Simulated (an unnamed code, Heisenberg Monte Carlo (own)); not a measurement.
**KCrF3: checking a spin model with pencil and paper**

The couplings of KCrF3 come from one DFT run. What ordering temperature do they give in mean field, and can the program's values be reproduced by hand?

Program: the unnamed code. Level of theory: PBEsol with U = 3.5 eV on Cr d; plane-wave spin-polarised DFT, collinear, PAW, exchange couplings from one run's states; PAW set soft_1. Results are calculated unless marked as measured.

In doubt: couplings from runs with rigid moments are approximate, which bears on exchange couplings and what follows from them.

### 1. The starting structure

Symmetry: P4/mmm, No. 123, tetragonal system. The conventional cell has a = 4.094 Å, b = 4.094 Å, c = 4.601 Å, α = 90.00°, β = 90.00°, γ = 90.00°. Nearest to K lie 12 F at 2.89 to 3.08 Å. Cr has 6 F at 2.05 to 2.30 Å nearest. Nearest to F lie 2 Cr at 2.30 Å and 4 K at 2.89 Å. F has 2 Cr at 2.05 Å and 4 K at 3.08 Å nearest. Farther neighbours and most contacts between anions are not listed.

### 2. The couplings

Contents of input.yaml:

```yaml
crystal:
  lattice:
    - [8.18722, 0.0, 0.0]
    - [4.09361, 4.09361, 0.0]
    - [4.09361, 0.0, 4.600637]
  atoms:
    - { symbol: K, position: [0.75, 0.5, 0.5] }
    - { symbol: K, position: [0.25, 0.5, 0.5] }
    - { symbol: Cr, position: [0.0, 0.0, 0.0], spin: 3.2 }
    - { symbol: Cr, position: [0.5, 0.0, 0.0], spin: -3.2 }
    - { symbol: F, position: [0.75, 0.0, 0.5] }
    - { symbol: F, position: [0.25, 0.0, 0.5] }
    - { symbol: F, position: [0.75, 0.5, 0.0] }
    - { symbol: F, position: [0.25, 0.5, 0.0] }
    - { symbol: F, position: [0.25, 0.0, 0.0] }
    - { symbol: F, position: [0.75, 0.0, 0.0] }
magnetization:
  spin_polarized: true
kpoints:
  mp_grid: { grid: [7, 7, 7] }
  band_path:
    path:
      - [0.0, 0.0, 0.0]
      - [1.0, 0.5, 0.5]
      - [1.0, 0.5, 0.75]
      - [0.5, 0.0, 0.5]
      - [0.0, 0.0, 0.0]
      - [0.0, 0.0, 0.5]
      - [0.3020675489, 0.0, 0.6510337745]
    npoints: 11
hamiltonian:
  xc: pbesol
  hubbard:
    sites: [{ species: Cr, l: d, u_eff: 3.5, starting_ns: occupation_matrices }]
    projectors: ortho-atomic
  pseudopotentials: { kind: paw, paw: { folder: soft_1 }, xc_functional: pbe }
scf:
  occupations: { method: fermi_dirac, width: 0.05 }
  lower_state_search: "off"
output:
  write_bands: true
  eigenstates:
    nscf_kmesh: { grid: [7, 7, 7] }
    top_band: c88
    exchange_couplings: { magnetic: [{ species: Cr }] }
checkpoint:
  read: ground.run
```

Launch:

```sh
dft run input.yaml --threads 4 --pin off --max-ram 8192MiB --backend cpu --events-out ev --progress --plain --runs-dir out
```

Numbers of over 12 decimals in the logs are rounded to 6 here.

The log of the run:

```text
[...]
k-point 0 ↑: bands = [... 40 lower, 3.8119, 4.1874, 4.1874, 5.5336, 7.9190, 8.3212, 10.3645, 10.7409, ... 10 higher]
  k-point 1 ↑: bands = [... 40 lower, 3.8093, 4.2169, 4.2169, 5.5502, 7.9210, 8.5810, 10.3696, 10.7381, ... 10 higher]
  k-point 2 ↑: bands = [... 40 lower, 3.8050, 4.2778, 4.2778, 5.4855, 7.9253, 9.3015, 10.3798, 10.7598, ... 10 higher]
  k-point 39 ↓: bands = [... 40 lower, 3.9260, 4.2709, 4.3000, 5.4777, 8.2228, 10.3033, 10.3555, 10.5468, ... 10 higher]
Occupation matrices written to <dir>
[key lines of the parts left out:]
SCF converged after 18 iterations
Magnetization: 0.0000 μB (44.0000 up, 44.0000 down)
Free energy (F): -14538.202268 eV
Fermi energy:    6.789575 eV
```

Run time: 11 min. Hardware: 4 threads of Arm Neoverse V1, shared host; peak memory 2.7 GiB; 43 min of CPU time.

This run about the antiferromagnetic state, at constrained moments, gave the couplings below. The convention is E = −Σ J_ij e_i·e_j over ordered pairs of unit vectors, so every pair counts twice and J > 0 favours parallel moments. The Cr atoms that carry the moments see the same couplings, so one of them stands for all; s is +1 for neighbours whose moment is parallel in this state and −1 for opposed ones.

```
distance (Å)  neighbours z   s   J (meV)
        4.09             4  -1     -0.25
        4.60             2  -1     -2.29
        5.79             4  +1   0.00182
        6.16             8  +1    0.0367
        7.39             8  -1  -0.00166
        8.19             4  +1    0.0383
```

Shells beyond 8.19 Å are left out: from this cut on the running sum stays, over the next shells, within 2.5 % of the sum out to 10.9 Å, so closeness to the program's value is partly built in; the exercise shows the formula.

### 3. The molecular field

Replace the neighbours of one spin by their thermal mean, ⟨e_j⟩ = s_j m ẑ. Since each pair enters the energy twice, the spin feels E = −h e_z with h = 2 J₀ m and J₀ = Σ z s J. A classical unit vector in this field has m = L(h/k_BT), and the Langevin function starts as L(x) ≈ x/3. A solution with m ≠ 0 first appears where 2 J₀/(3 k_BT) = 1.

| distance (Å) | z × s × J | term (meV) | running J₀ (meV) | 2 J₀/3k_B (K) |
| --- | --- | --- | --- | --- |
| 4.09 | 4 × (-1) × (-0.25) | 1 | 1 | 7.74 |
| 4.60 | 2 × (-1) × (-2.29) | 4.58 | 5.58 | 43.2 |
| 5.79 | 4 × (+1) × (0.00182) | 0.00728 | 5.59 | 43.2 |
| 6.16 | 8 × (+1) × (0.0367) | 0.294 | 5.88 | 45.5 |
| 7.39 | 8 × (-1) × (-0.00166) | 0.0133 | 5.89 | 45.6 |
| 8.19 | 4 × (+1) × (0.0383) | 0.153 | 6.05 | 46.8 |

With k_B = 0.08617 meV/K: T = 2 × 6.047 / (3 × 0.08617) = 46.8 K. The program, summing all shells, gives 47.2 K.

### 4. A check against total energies

The energy of a collinear order is −Σ z s J a spin, with the signs s of that order. Summed by program over every pair out to 10.9 Å, against the free energies of self-consistent runs at a smearing of 0.05 eV (meV a magnetic atom, above «antiferro q=(1/2,1/2,1/2) +−»; q in fractions of the reciprocal vectors of the smallest cell):

| typed order | from the couplings | self-consistent | largest moment (μB) |
| --- | --- | --- | --- |
| antiferro q=(0,1/2,1/2) +− | 1.34 | 0.958 | 3.15 |
| antiferro q=(0,0,1/2) +− | 2.61 | 2.50 | 3.16 |
| antiferro q=(0,1/2,0) +− | 10.5 | 8.40 | 3.16 |
| ferro + | 11.2 | 8.89 | 3.16 |

### 5. What came out

| Property | Result |
| --- | --- |
| J₀ from the table | 6.05 meV |
| mean-field temperature by hand | 46.8 K |
| mean-field temperature of the program | 47.2 K |

In words: The table gives J₀ = 6.05 meV and a mean-field temperature of 46.8 K, 0.79 % from the program's value. Summed by distance, the neighbours at 4.60 Å support the order most, with 4.58 meV. The couplings miss the energies of the other orders by up to 40 %; leaving out the last 1 Å of pairs moves the sums by up to 0.0112 meV. Fluctuations lower the estimate: 25.1 K by Tyablikov, 25.4 K by Monte Carlo (own code), smoothed heat-capacity peak and 28.7 K by its susceptibility peak, against 47.2 K in mean field.

**Limits.** In sibling runs with other settings (the kind of rotation, the Hubbard U and strain; 12 of 12 at rigid moments) the mean-field temperature, where this order stays the lowest by its couplings, runs from 37.4 to 133 K; it is not, or not firmly, in 3 (U = 1.75 eV on Cr d, isotropic strain +4 % and U = 0). This exercise is set only for crystals whose listed pairs give the program's mean-field value within 4 %, so that agreement is no test of the method. Temperatures are for classical spins of fixed length. The cell is a computed entry of a database, at its computed volume; whether it is the phase that this substance takes at low temperature was not checked, so the results belong to this structure alone. The program's own search for lower states was off in the run that this rests on.

[Logs and program files are shortened in this print: banners, set-up blocks, solver, clock and traceback lines can be left out without a mark of their own.]

[Logs are printed without paths, hosts, clocks, repeated set-up lines and the standing remarks that a program may print on its own settings, such as how far it seeks lower states.]

[Hosts, paths, dates, database ids (printed as entryN), source tags and the programs' standing remarks are cut or masked in the printed files.]

[Where a cell is said to come from a database of computed structures, the database is the Materials Project.]
